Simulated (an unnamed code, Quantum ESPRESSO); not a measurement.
# Be2C (Fm-3m): faulty phonon inputs

Aim: a sound run on Be2C (Fm-3m), then inputs with one fault each.

Program: Quantum ESPRESSO 7.5. Level of theory: DFT LDA, scalar-relativistic, plane waves, GBRV ultrasoft pseudopotentials. Results are calculated unless marked as measured.

The database entry behind the starting cell differs from later determinations by our own check (0.1 to 0.3 % short, probably kX units), so it need not match the best structure at ambient conditions.

### Step 1. Starting point

The structure is cubic, space group Fm-3m (No. 225). Conventional cell: a = 4.269 Å, b = 4.269 Å, c = 4.269 Å, α = 90.00°, β = 90.00°, γ = 90.00°. Be has 4 C at 1.85 Å nearest. C has 8 Be at 1.85 Å nearest. Farther neighbours are not listed.

### Step 2. Self-consistent run for the response

Perturbation theory inherits every error of the wavefunctions, so the threshold is set near the limit of the arithmetic. With a gap, occupations are fixed, which also allows the response to an electric field.

scf.in

```
&CONTROL
  calculation = 'scf'
  prefix      = 'x'
  outdir      = './tmp'
  pseudo_dir  = './pseudo'
  tprnfor     = .true.
  tstress     = .true.
/
&SYSTEM
  ibrav       = 0
  nat         = 3
  ntyp        = 2
  ecutwfc     = 45.0
  ecutrho     = 270.0
  occupations = 'fixed'
  nbnd        = 8
/
&ELECTRONS
  conv_thr         = 1.0d-12
  mixing_beta      = 0.7
  electron_maxstep = 100
/
ATOMIC_SPECIES
 Be      9.0122  Be.upf
 C      12.0110  C.upf
CELL_PARAMETERS angstrom
    -2.134737624    0.000000000    2.134737624
     0.000000000    2.134737624    2.134737624
    -2.134737624    2.134737624    0.000000000
ATOMIC_POSITIONS crystal
 Be     0.750000000   0.750000000   0.750000000
 Be     0.250000000   0.250000000   0.250000000
 C      0.000000000   0.000000000   0.000000000
K_POINTS automatic
 12 12 12 0 0 0
```

Started as:

```sh
OMP_NUM_THREADS=1 mpirun -n 4 pw.x -nk 4 -in scf.in > scf.out
```

Log:

```text
[banners, grids, parts of the stress and lines that vanish by symmetry left out]
Program PWSCF v.7.5
     Message from routine setup:
     using ibrav=0 with symmetry is DISCOURAGED, use correct ibrav instead
[...]
kinetic-energy cutoff     =      45.0000  Ry
     charge density cutoff     =     270.0000  Ry
     scf convergence threshold =      1.0E-12
[...]
Exchange-correlation= SLA  PZ   NOGX NOGC
                           (   1   1   0   0   0   0   0)
[...]
48 Sym. Ops., with inversion, found
[...]
number of k points=    72
[...]
End of self-consistent calculation
[...]
highest occupied, lowest unoccupied level (ev):    10.3365   11.5408
!    total energy              =     -67.58314388 Ry
[...]
convergence has been achieved in  14 iterations
[...]
atom    1 type  1   force =    -0.00000000   -0.00000000   -0.00000000
     atom    2 type  1   force =    -0.00000000   -0.00000000    0.00000000
     atom    3 type  2   force =    -0.00000000    0.00000000   -0.00000000
     Total force =     0.000000     Total SCF correction =     0.000000
[...]
total   stress  (Ry/bohr**3)                   (kbar)     P=       -0.55
[...]
XML data file, charge density, pseudopotentials, collected wavefunctions

   JOB DONE.
```

Elapsed: 3.4 s, on 4 MPI ranks of Arm Neoverse V1, shared host.

Numbers from this step:

- volume per atom: 6.485 Å³
- pressure: -0.05500 GPa
- gap on the k-mesh: 1.204 eV

The cell stands at -0.055 GPa, close enough for phonons.

### Step 3. Zone-centre response

At q = 0 one unit cell holds all displacements; symmetry groups them into irreducible representations that are solved one by one. The response to a field gives ε∞ and the Born charges, which polar modes need.

ph.in

```
phonons
&INPUTPH
  prefix = 'x'
  outdir = './tmp'
  fildyn = 'g.dyn'
  tr2_ph = 1.0d-18
  epsil  = .true.
/
0.000000000 0.000000000 0.000000000
```

Started as:

```sh
OMP_NUM_THREADS=1 mpirun -n 4 ph.x -nk 4 -in ph.in > ph.out
```

Log:

```text
[banners, grids, parts of the stress and lines that vanish by symmetry left out]
[banner, memory and clock lines left out]
Program PHONON v.7.5

     ./tmp/x.save/

     IMPORTANT: XC functional enforced from input :
     Exchange-correlation= PZ
                           (   1   1   0   0   0   0   0)
     Any further DFT definition will be discarded
     Please, verify this is what you really want

     G-vector sticks info

     Reading collected, re-writing distributed wavefunctions in ./tmp/

     Number and degeneracy of irreps per q-point
       N         xq(1)         xq(2)         xq(3)   N irreps
       1   0.000000000   0.000000000   0.000000000       3
        3   3   3

     Calculation of q =    0.0000000   0.0000000   0.0000000

     phonons

     bravais-lattice index     =            0
     lattice parameter (alat)  =       5.7050  a.u.
     unit-cell volume          =     131.2986 (a.u.)^3
     number of atoms/cell      =            3
     number of atomic types    =            2
     kinetic-energy cut-off    =      45.0000  Ry
     charge density cut-off    =     270.0000  Ry
     convergence threshold     =      1.0E-18
     beta                      =       0.7000
     number of iterations used =            4
     Exchange-correlation= PZ
                           (   1   1   0   0   0   0   0)

     celldm(1)=    5.70504  celldm(2)=    0.00000  celldm(3)=    0.00000
     celldm(4)=    0.00000  celldm(5)=    0.00000  celldm(6)=    0.00000

     crystal axes: (cart. coord. in units of alat)
               a(1) = ( -0.7071  0.0000  0.7071 )
               a(2) = (  0.0000  0.7071  0.7071 )
               a(3) = ( -0.7071  0.7071  0.0000 )

     reciprocal axes: (cart. coord. in units 2 pi/alat)
               b(1) = ( -0.7071 -0.7071  0.7071 )
               b(2) = (  0.7071  0.7071  0.7071 )
               b(3) = ( -0.7071  0.7071 -0.7071 )

     Atoms inside the unit cell:

     Cartesian axes

     site n.  atom      mass           positions (alat units)
        1  Be      9.0122   tau(    1) = (   -1.06066    1.06066    1.06066  )
        2  Be      9.0122   tau(    2) = (   -0.35355    0.35355    0.35355  )
        3  C      12.0110   tau(    3) = (    0.00000    0.00000    0.00000  )

     Computing dynamical matrix for
                    q = (   0.0000000   0.0000000   0.0000000 )

     49 Sym.Ops. (with q -> -q+G )

     G cutoff =  222.5977  (   9841 G-vectors)     FFT grid: ( 30, 30, 30)
     G cutoff =  148.3985  (   5329 G-vectors)  smooth grid: ( 25, 25, 25)
     number of k points=    72
                       cart. coord. in units 2pi/alat
        k(    1) = (   0.0000000   0.0000000   0.0000000), wk =   0.0011574
        k(    2) = (  -0.0589256   0.0589256  -0.0589256), wk =   0.0092593
        k(    3) = (  -0.1178511   0.1178511  -0.1178511), wk =   0.0092593
        [... further k-points left out ...]

     PseudoPot. # 1 for Be read from file:
     ./pseudo/Be.upf
     Pseudo is Ultrasoft, Zval =  4.0
     Using radial grid of  769 points,  6 beta functions with:
                l(1) =   0
                l(2) =   0
                l(3) =   0
                l(4) =   1
                l(5) =   1
                l(6) =   2
     Q(r) pseudized with 10 coefficients,  rinner =    1.000   1.000   1.000
                                                       1.000   1.000

     PseudoPot. # 2 for C  read from file:
     ./pseudo/C.upf
     Pseudo is Ultrasoft + core correction, Zval =  4.0
     Using radial grid of  721 points,  4 beta functions with:
                l(1) =   0
                l(2) =   0
                l(3) =   1
                l(4) =   1
     Q(r) pseudized with  8 coefficients,  rinner =    1.100   1.100   1.100

     Mode symmetry, O_h (m-3m)  point group:

     Electric field:
     Dielectric constant
     Born effective charges as d Force / d E

     Atomic displacements:
     There are    3 irreducible representations

     Representation     1      3 modes -  To be done

     Representation     2      3 modes -  To be done

     Representation     3      3 modes -  To be done

     Alpha used in Ewald sum =   2.7000

     Electric Fields Calculation

      thresh= 1.000E-02 alpha_mix =  0.700 |ddv_scf|^2 =  1.497E-07

      thresh= 3.870E-05 alpha_mix =  0.700 |ddv_scf|^2 =  1.096E-09

      thresh= 3.311E-06 alpha_mix =  0.700 |ddv_scf|^2 =  5.266E-11

      thresh= 7.256E-07 alpha_mix =  0.700 |ddv_scf|^2 =  1.858E-13

      thresh= 4.310E-08 alpha_mix =  0.700 |ddv_scf|^2 =  1.526E-15

      thresh= 3.906E-09 alpha_mix =  0.700 |ddv_scf|^2 =  2.214E-18

      thresh= 1.488E-10 alpha_mix =  0.700 |ddv_scf|^2 =  6.107E-20

     End of electric fields calculation

          Dielectric constant in cartesian axis

          (       6.853105187       0.000000000      -0.000000000 )
          (      -0.000000000       6.853105187       0.000000000 )
          (      -0.000000000       0.000000000       6.853105187 )

          Effective charges (d Force / dE) in cartesian axis without acoustic sum rule applied (asr)

           atom    1  Be    Mean Z*:        1.53533
      Ex  (        1.53533       -0.00000       -0.00000 )
      Ey  (       -0.00000        1.53533        0.00000 )
      Ez  (        0.00000        0.00000        1.53533 )
           atom    2  Be    Mean Z*:        1.53533
      Ex  (        1.53533       -0.00000        0.00000 )
      Ey  (        0.00000        1.53533        0.00000 )
      Ez  (       -0.00000        0.00000        1.53533 )
           atom    3  C     Mean Z*:       -3.04087
      Ex  (       -3.04087       -0.00000        0.00000 )
      Ey  (       -0.00000       -3.04087        0.00000 )
      Ez  (       -0.00000        0.00000       -3.04087 )

          Effective charges Sum: Mean:        0.02979
              0.02979       -0.00000       -0.00000
             -0.00000        0.02979        0.00000
              0.00000        0.00000        0.02979

          Effective charges (d Force / dE) in cartesian axis with asr applied:
           atom    1  Be    Mean Z*:        1.52540
      E*x (        1.52540        0.00000       -0.00000 )
      E*y (       -0.00000        1.52540       -0.00000 )
      E*z (        0.00000        0.00000        1.52540 )
           atom    2  Be    Mean Z*:        1.52540
      E*x (        1.52540        0.00000       -0.00000 )
      E*y (        0.00000        1.52540       -0.00000 )
      E*z (       -0.00000       -0.00000        1.52540 )
           atom    3  C     Mean Z*:       -3.05080
      E*x (       -3.05080       -0.00000        0.00000 )
      E*y (       -0.00000       -3.05080        0.00000 )
      E*z (       -0.00000        0.00000       -3.05080 )

     Representation #   1 modes #   1   2   3

     Self-consistent Calculation

      thresh= 1.000E-02 alpha_mix =  0.700 |ddv_scf|^2 =  8.983E-07

      thresh= 9.478E-05 alpha_mix =  0.700 |ddv_scf|^2 =  1.188E-08

      thresh= 1.090E-05 alpha_mix =  0.700 |ddv_scf|^2 =  4.200E-10

      thresh= 2.049E-06 alpha_mix =  0.700 |ddv_scf|^2 =  3.994E-13

      thresh= 6.320E-08 alpha_mix =  0.700 |ddv_scf|^2 =  5.618E-16

      thresh= 2.370E-09 alpha_mix =  0.700 |ddv_scf|^2 =  2.864E-17

      thresh= 5.352E-10 alpha_mix =  0.700 |ddv_scf|^2 =  1.802E-20

     End of self-consistent calculation

     Convergence has been achieved

     Representation #   2 modes #   4   5   6

     Self-consistent Calculation

[...]
End of self-consistent calculation

     Convergence has been achieved

     Representation #   3 modes #   7   8   9

     Self-consistent Calculation

[...]
thresh= 6.950E-05 alpha_mix =  0.700 |ddv_scf|^2 =  1.653E-08

      thresh= 1.286E-05 alpha_mix =  0.700 |ddv_scf|^2 =  2.861E-10

      thresh= 1.692E-06 alpha_mix =  0.700 |ddv_scf|^2 =  7.373E-12

      thresh= 2.715E-07 alpha_mix =  0.700 |ddv_scf|^2 =  1.788E-14

      thresh= 1.337E-08 alpha_mix =  0.700 |ddv_scf|^2 =  3.061E-17

      thresh= 5.532E-10 alpha_mix =  0.700 |ddv_scf|^2 =  2.423E-18

      thresh= 1.557E-10 alpha_mix =  0.700 |ddv_scf|^2 =  4.831E-21

     End of self-consistent calculation

     Convergence has been achieved

     Number of q in the star =    1
     List of q in the star:
          1   0.000000000   0.000000000   0.000000000

          Dielectric constant in cartesian axis

          (       6.853105187       0.000000000      -0.000000000 )
          (      -0.000000000       6.853105187       0.000000000 )
          (      -0.000000000       0.000000000       6.853105187 )

          Effective charges (d Force / dE) in cartesian axis without acoustic sum rule applied (asr)

           atom    1  Be    Mean Z*:        1.53533
      Ex  (        1.53533       -0.00000       -0.00000 )
      Ey  (       -0.00000        1.53533        0.00000 )
      Ez  (        0.00000        0.00000        1.53533 )
           atom    2  Be    Mean Z*:        1.53533
      Ex  (        1.53533       -0.00000        0.00000 )
      Ey  (        0.00000        1.53533        0.00000 )
      Ez  (       -0.00000        0.00000        1.53533 )
           atom    3  C     Mean Z*:       -3.04087
      Ex  (       -3.04087       -0.00000        0.00000 )
      Ey  (       -0.00000       -3.04087        0.00000 )
      Ez  (       -0.00000        0.00000       -3.04087 )

          Effective charges Sum: Mean:        0.02979
              0.02979       -0.00000       -0.00000
             -0.00000        0.02979        0.00000
              0.00000        0.00000        0.02979

          Effective charges (d Force / dE) in cartesian axis with asr applied:
           atom    1  Be    Mean Z*:        1.52540
      E*x (        1.52540        0.00000       -0.00000 )
      E*y (       -0.00000        1.52540       -0.00000 )
      E*z (        0.00000        0.00000        1.52540 )
           atom    2  Be    Mean Z*:        1.52540
      E*x (        1.52540        0.00000       -0.00000 )
      E*y (        0.00000        1.52540       -0.00000 )
      E*z (       -0.00000       -0.00000        1.52540 )
           atom    3  C     Mean Z*:       -3.05080
      E*x (       -3.05080       -0.00000        0.00000 )
      E*y (       -0.00000       -3.05080        0.00000 )
      E*z (       -0.00000        0.00000       -3.05080 )

     Diagonalizing the dynamical matrix

     q = (    0.000000000   0.000000000   0.000000000 )

 **************************************************************************
     freq (    1) =       0.419884 [THz] =      14.005815 [cm-1]
     freq (    2) =       0.419884 [THz] =      14.005815 [cm-1]
     freq (    3) =       0.419884 [THz] =      14.005815 [cm-1]
     freq (    4) =      20.251209 [THz] =     675.507616 [cm-1]
     freq (    5) =      20.251209 [THz] =     675.507616 [cm-1]
     freq (    6) =      20.251209 [THz] =     675.507616 [cm-1]
     freq (    7) =      21.678498 [THz] =     723.116867 [cm-1]
     freq (    8) =      21.678498 [THz] =     723.116867 [cm-1]
     freq (    9) =      21.678498 [THz] =     723.116867 [cm-1]
 **************************************************************************

     Mode symmetry, O_h (m-3m)  point group:

     freq (   1-   3) =         14.0  [cm-1]   --> T_1u G_15  G_4- I
     freq (   4-   6) =        675.5  [cm-1]   --> T_1u G_15  G_4- I
     freq (   7-   9) =        723.1  [cm-1]   --> T_2g G_25' G_5+ R
```

It took 49 s on 4 MPI ranks.

This step gave:

| Property | Result |
| --- | --- |
| miss of the charge sum rule | 0.02979 e |
| largest acoustic frequency at the zone centre before the sum rule | 14.01 cm⁻¹ |
| highest optical zone-centre mode (no LO-TO term) | 723.1 cm⁻¹ |
| lowest optical zone-centre mode | 675.5 cm⁻¹ |
| mean high-frequency dielectric constant | 6.853 |
| largest Born charge in size (third of the trace) | 3.041 e |

Born charge (rows field, columns displacement), before the sum rule (e), principal values of the symmetric part by kind of site:

```
atom  atoms with these values    low  middle   high   mean
 Be1                        2   1.54    1.54   1.54   1.54
  C3                        1  -3.04   -3.04  -3.04  -3.04
```

In full for Be1:

```
1.54 0.00 0.00
0.00 1.54 0.00
0.00 0.00 1.54
```

High-frequency dielectric tensor:

```
6.85 0.00 0.00
0.00 6.85 0.00
0.00 0.00 6.85
```

The acoustic modes at Γ come out as far as 14.0 cm⁻¹ from zero, where they should vanish, a sizeable error of basis and grid; the Born charges miss their sum rule by 0.030 e, which is fair.

### Step 4. Ground state: a wide smearing on an insulator

Changes to scf.in since step 2:

```diff
@@ -14,9 +14,10 @@
   ecutrho     = 270.0
-  occupations = 'fixed'
-  nbnd        = 8
+  occupations = 'smearing'
+  smearing    = 'gaussian'
+  degauss     = 0.1
 /
 &ELECTRONS
-  conv_thr         = 1.0d-12
+  conv_thr         = 1.0d-10
   mixing_beta      = 0.7
-  electron_maxstep = 100
+  electron_maxstep = 60
 /
```

Started as:

```sh
OMP_NUM_THREADS=1 mpirun -n 4 pw.x -nk 4 -in scf.in > scf.out
```

Log:

```text
[banners, grids, parts of the stress and lines that vanish by symmetry left out]
[banner, memory and clock lines left out]
Program PWSCF v.7.5

[...]
kinetic-energy cutoff     =      45.0000  Ry
     charge density cutoff     =     270.0000  Ry
     scf convergence threshold =      1.0E-10
[...]
Exchange-correlation= SLA  PZ   NOGX NOGC
                           (   1   1   0   0   0   0   0)
[...]
48 Sym. Ops., with inversion, found
[...]
number of k points=    72  Gaussian smearing, width (Ry)=  0.1000
[...]
End of self-consistent calculation
[...]
the Fermi energy is    11.2139 ev
!    total energy              =     -67.58419194 Ry
[...]
convergence has been achieved in   9 iterations
[...]
atom    1 type  1   force =     0.00000000    0.00000000   -0.00000000
     atom    2 type  1   force =    -0.00000000   -0.00000000    0.00000000
     atom    3 type  2   force =    -0.00000000   -0.00000000    0.00000000
     Total force =     0.000000     Total SCF correction =     0.000000
[...]
total   stress  (Ry/bohr**3)                   (kbar)     P=        1.56
[...]
XML data file, charge density, pseudopotentials, collected wavefunctions
```

Run time: 2.7 s. Hardware: 4 MPI ranks.

The program raised no error, yet the settings are not those of a careful run.

The fault: a wide smearing on an insulator; the pressure is 0.156 GPa against -0.05500 GPa in the sound run.

A width near the gap moves electrons across it and turns the insulator into a poor metal; fixed occupations are right.

(Continued in part 2 of 2.)

[Host names and launcher messages were left out of these logs when they were recorded.]

[Logs are printed without paths, hosts, clocks, repeated set-up lines and the standing remarks that a program may print on its own settings, such as how far it seeks lower states.]

[Hosts, paths, dates, database ids (printed as entryN), source tags and the programs' standing remarks are cut or masked in the printed files.]
